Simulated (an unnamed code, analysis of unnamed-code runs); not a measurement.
# Migration in BaSnF6 (R-3): V_F hop (2.7 Å), charge 0, part 4 of 4

How high is the barrier when F changes place in BaSnF6 (R-3)? The case: V_F hop (2.7 Å), charge 0, in a cell of 64 host atoms with 1 F taken out.

unnamed code; plane-wave PAW DFT, PBEsol; nudged elastic band between two relaxed defect structures.

So far, barrier forward (eV): step 4 (nudged elastic band, charge 0) 0.512.

**5. Single point at the start point, PBEsol, denser k-mesh**

Three single points on a mesh of more k-points (start, top, end) test the sampling. The start is shown; top and end are run alike.

This step: plane-wave PAW DFT, PBEsol; single point of a defect supercell on a structure of the PBEsol path.

File q0_M1.start.mesh/input.yaml:

```yaml
crystal:
  lattice:
    - [7.42103056, 4.28453396, 4.90544126]
    - [-7.42103056, 4.28453396, 4.90544126]
    - [0.0, -8.56906801, 4.90544117]
  atoms:
    - { symbol: Ba, position: [-0.00243465, -0.00311952, 0.00505791] }
    - { symbol: Sn, position: [0.25173743, 0.25176972, 0.25058346] }
[... 4 atom lines left out ...]
    - { symbol: F, position: [0.37786981, 0.41614662, 0.22065363] }
[... 30 atom lines left out ...]
    - { symbol: F, position: [0.70527984, 0.38815084, 0.40124382] }
    - { symbol: F, position: [0.87428953, 0.41707337, 0.21548301] }
    - { symbol: F, position: [0.58646596, 0.29104293, 0.12388713] }
[... 5 atom lines left out ...]
    - { symbol: F, position: [0.7144976, 0.37059552, 0.9123585] }
[... 2 atom lines left out ...]
    - { symbol: Ba, position: [0.49778336, 0.50064934, -0.01141213] }
    - { symbol: Sn, position: [0.74516958, 0.74079262, 0.25822949] }
    - { symbol: F, position: [0.77641984, 0.61699713, 0.08319697] }
    - { symbol: F, position: [0.92809348, 0.72193009, 0.3774209] }
    - { symbol: F, position: [0.72094905, 0.88418494, 0.421815] }
    - { symbol: F, position: [0.86277887, 0.90441319, 0.21074593] }
    - { symbol: F, position: [0.57576041, 0.7728494, 0.1264498] }
[... 7 atom lines left out ...]
    - { symbol: F, position: [0.58167409, 0.78276301, 0.62847864] }
basis:
  ecutwfc: 420
  xc_grid: 2
hamiltonian:
  xc: pbesol
kpoints:
  mp_grid: { grid: [2, 2, 2], shift: [0.5, 0.5, 0.5] }
magnetization:
  spin_polarized: true
  initial_magnetization: 1
  spin_locking: { lock_magnetization: hard }
scf:
  occupations: { method: fixed }
  max_iter: 150
output:
  forces: true
  eigenvalues: true
checkpoint:
  write: "../q0_M1.start.mesh.run"
  compress: false
  write_wavefunctions: false
  write_every: 100000
```

Run with:

```sh
$ dft run input.yaml --threads 8 --pin off --max-ram 26378MiB --backend cpu --events-out ev --progress --plain --runs-dir out
```

Numbers of over 12 decimals in the logs are rounded to 6 here.

The log of the run:

```text
[...]
Crystal: 63 atoms, lattice volume = 935.830 Å³
Basis set: ecut = 420 eV, 18341 PW (Γ), exchange–correlation on 144×144×144 points (8 copies of the dense FFT grid, shifted against one another)
Bands: 324, of which v1, the nominal top of the filled ones, is band 261 counted from 1 (260 counted from 0)
Symmetry: 1 space group operations
[...]
k-points: 4 of 8 (time reversal used)
[...]
Starting moments: Σ|m| = 1 μB on 63 of 63 sites
[...]
SCF iter   1: F=—  HF=-132217.447040 eV  |F-HF|=—  |Δ(HF+E_count)|=         —  Δρ=5.53e-2 (↑5.48e-2 ↓5.53e-2)  dr2=9.94e1  dr2_m=1.84e-1  M=1.000 μB ∫|m|=1.093 μB  β_m=0.30  ethr=3.10e-3  ⟨swp⟩=8.0  Hψ=10400  notcnv=0  defer=483
[...]
Fermi energy:    6.532097 (↑ 6.532097, ↓ 3.404724) eV
[...]
--- Forces (eV/Å), atoms counted from 1 ---
  atom   1  Ba    -0.00099096    -0.00022982     0.00010286
  atom   2  Sn    -0.00051459    -0.00026901    -0.00003632
  [... 35 atoms left out ...]
  atom  38  F     -0.00253438    -0.00162654     0.00132995
  atom  39  F      0.00225072     0.00175241     0.00109432
  atom  40  F     -0.00182468    -0.00006173    -0.00109175
  [... 5 atoms left out ...]
  atom  46  F     -0.00181941     0.00047236     0.00141932
  [... 2 atoms left out ...]
  atom  49  Ba    -0.00060289    -0.00107433    -0.00205694
  atom  50  Sn    -0.00261473     0.00542416     0.00495291
  atom  51  F     -0.00417792    -0.00179857    -0.00129725
  atom  52  F     -0.00044302    -0.00188343    -0.00227639
  [... 1 atom left out ...]
  atom  54  F      0.00292920    -0.00170404     0.00182074
  atom  55  F      0.00372896    -0.00175432    -0.00072236
  [... 8 atoms left out ...]
  max |Σ_I F_I| component: 2.53e-5 eV/Å
--- Band table (eV; the first three rows and the last of 8) ---
[...]
[... further k-points left out ...]
[key lines of the parts left out:]
SCF converged after 12 iterations
Magnetization: 1.0000 μB (261.0000 up, 260.0000 down)
Free energy (F): -132181.782379 eV
```

Wall time 2 min (8 threads of Arm Neoverse V1, shared host); peak memory 9.5 GiB.

This step gave:

```
free energy                           : -132181.7824 eV
total moment                          : 1 μB
integral of the absolute spin density : 1.047 μB
spin contamination                    : 0.001298
```

**6. Barrier from single points, PBEsol, denser k-mesh**

Analysis of the runs above: barrier from PBEsol single points on the PBEsol path.

It gives:

| Item | Value |
| --- | --- |
| barrier forward | 0.5090 eV |
| barrier backward | 0.5088 eV |
| end less start | 1.23e-4 eV |

This gives 0.509 eV against the band's 0.512 eV (backward 0.509 against 0.512 eV). This mesh holds only the band's own point and its sign variants, so it tests the average over those and no finer sampling.

**7. Single point at the start point, LDA**

Three single points with LDA show how much the barrier depends on that choice; lattice and path are kept. The start is shown; top and end are run alike.

This step: plane-wave PAW DFT, LDA; single point of a defect supercell on a structure of the PBEsol path.

q0_M1.start.lda/input.yaml, as its differences from q0_M1.start.mesh/input.yaml of step 5:

```diff
@@ -30,5 +30,5 @@
 hamiltonian:
-  xc: pbesol
+  xc: lda
 kpoints:
-  mp_grid: { grid: [2, 2, 2], shift: [0.5, 0.5, 0.5] }
+  mp_grid: { grid: [1, 1, 1], shift: [0.25, 0.25, 0.25] }
 magnetization:
@@ -44,3 +44,3 @@
 checkpoint:
-  write: "../q0_M1.start.mesh.run"
+  write: "../q0_M1.start.lda.run"
   compress: false
```

The log of the run:

```text
[...]
Crystal: 63 atoms, lattice volume = 935.830 Å³
Basis set: ecut = 420 eV, 18341 PW (Γ), exchange–correlation on 144×144×144 points (8 copies of the dense FFT grid, shifted against one another)
Bands: 324, of which v1, the nominal top of the filled ones, is band 261 counted from 1 (260 counted from 0)
Symmetry: 1 space group operations
[...]
k-points: 1
[...]
Starting moments: Σ|m| = 1 μB on 63 of 63 sites
[...]
SCF iter   1: F=—  HF=-130680.159578 eV  |F-HF|=—  |Δ(HF+E_count)|=         —  Δρ=5.70e-2 (↑5.65e-2 ↓5.70e-2)  dr2=1.06e2  dr2_m=1.88e-1  M=1.000 μB ∫|m|=1.095 μB  β_m=0.30  ethr=3.10e-3  ⟨swp⟩=8.0  Hψ=2586  notcnv=0  defer=118
[...]
Internal energy: -130641.673117 eV  (E = F + TS)
E sigma→0 (E₀):  -130641.673117 eV
Fermi energy:    6.286993 (↑ 6.286993, ↓ 3.107632) eV
[...]
--- Forces (eV/Å), atoms counted from 1 ---
  atom   1  Ba     0.00012643    -0.01540668    -0.00348315
  atom   2  Sn     0.00248929    -0.01372355    -0.00970274
  [... 35 atoms left out ...]
  atom  38  F      0.11870378     0.08193394    -0.09589537
  atom  39  F      0.04824865    -0.13659127    -0.10508798
  atom  40  F      0.14401834    -0.02737540     0.10082211
  [... 5 atoms left out ...]
  atom  46  F      0.09123944     0.11447240    -0.09698251
  [... 2 atoms left out ...]
  atom  49  Ba    -0.01034267     0.05194960    -0.03655146
  atom  50  Sn    -0.05600617     0.23495703     0.15876294
  atom  51  F     -0.04097240    -0.07707978     0.03399002
  atom  52  F     -0.08275348    -0.01705497    -0.04580934
  [... 1 atom left out ...]
  atom  54  F      0.05524691    -0.11249564    -0.06367289
  atom  55  F      0.08398619    -0.01256202     0.03300714
  [... 8 atoms left out ...]
  max |Σ_I F_I| component: 1.77e-5 eV/Å
--- Band table (eV) ---
[...]
[key lines of the parts left out:]
SCF converged after 12 iterations
Magnetization: 1.0000 μB (261.0000 up, 260.0000 down)
Free energy (F): -130641.673117 eV
```

It took 28 s on 8 threads; peak memory 3 GiB.

This step gave:

| Item | Value |
| --- | --- |
| free energy | -130641.6731 eV |
| total moment | 1 μB |
| integral of the absolute spin density | 1.037 μB |
| spin contamination | 7.38e-4 |

**8. Barrier from single points, LDA**

Analysis of the runs above: barrier from LDA single points on the PBEsol path.

It gives:

```
barrier forward  : 0.4264 eV
barrier backward : 0.4268 eV
end less start   : -4.29e-4 eV
```

This gives 0.426 eV against the band's 0.512 eV.

**9. Summary of results**

```
barrier forward                                   : 0.51 eV
barrier backward                                  : 0.51 eV
end less start                                    : 0.00 eV
hop length                                        : 2.59 Å
band iterations, as the log counts them           : 7
barrier from single points, PBEsol, denser k-mesh : 0.51 eV
barrier from single points, LDA                   : 0.43 eV
```

In words: The top of the band lies 0.51 eV above the start and 0.51 eV above the end. With an assumed prefactor of 1e13 per second it gives one hop a second along this one path at about 200 K; whether such hops link up through the crystal wasn't checked. Across functionals on this path (PBEsol 0.512 and LDA 0.426 eV) the forward values spread by 0.085 eV. The order of the top as a saddle was not checked for all atoms, so a bent path could be lower. Limits: one k-point off the zone centre stands for the whole zone; PBEsol makes the gap too small and tends to spread out bound carriers; spin–orbit coupling, which can matter with heavy atoms, is left out.

[Logs are printed without paths, hosts, clocks, repeated set-up lines and the standing remarks that a program may print on its own settings, such as how far it seeks lower states.]

[Hosts, paths, dates, database ids (printed as entryN), source tags and the programs' standing remarks are cut or masked in the printed files.]
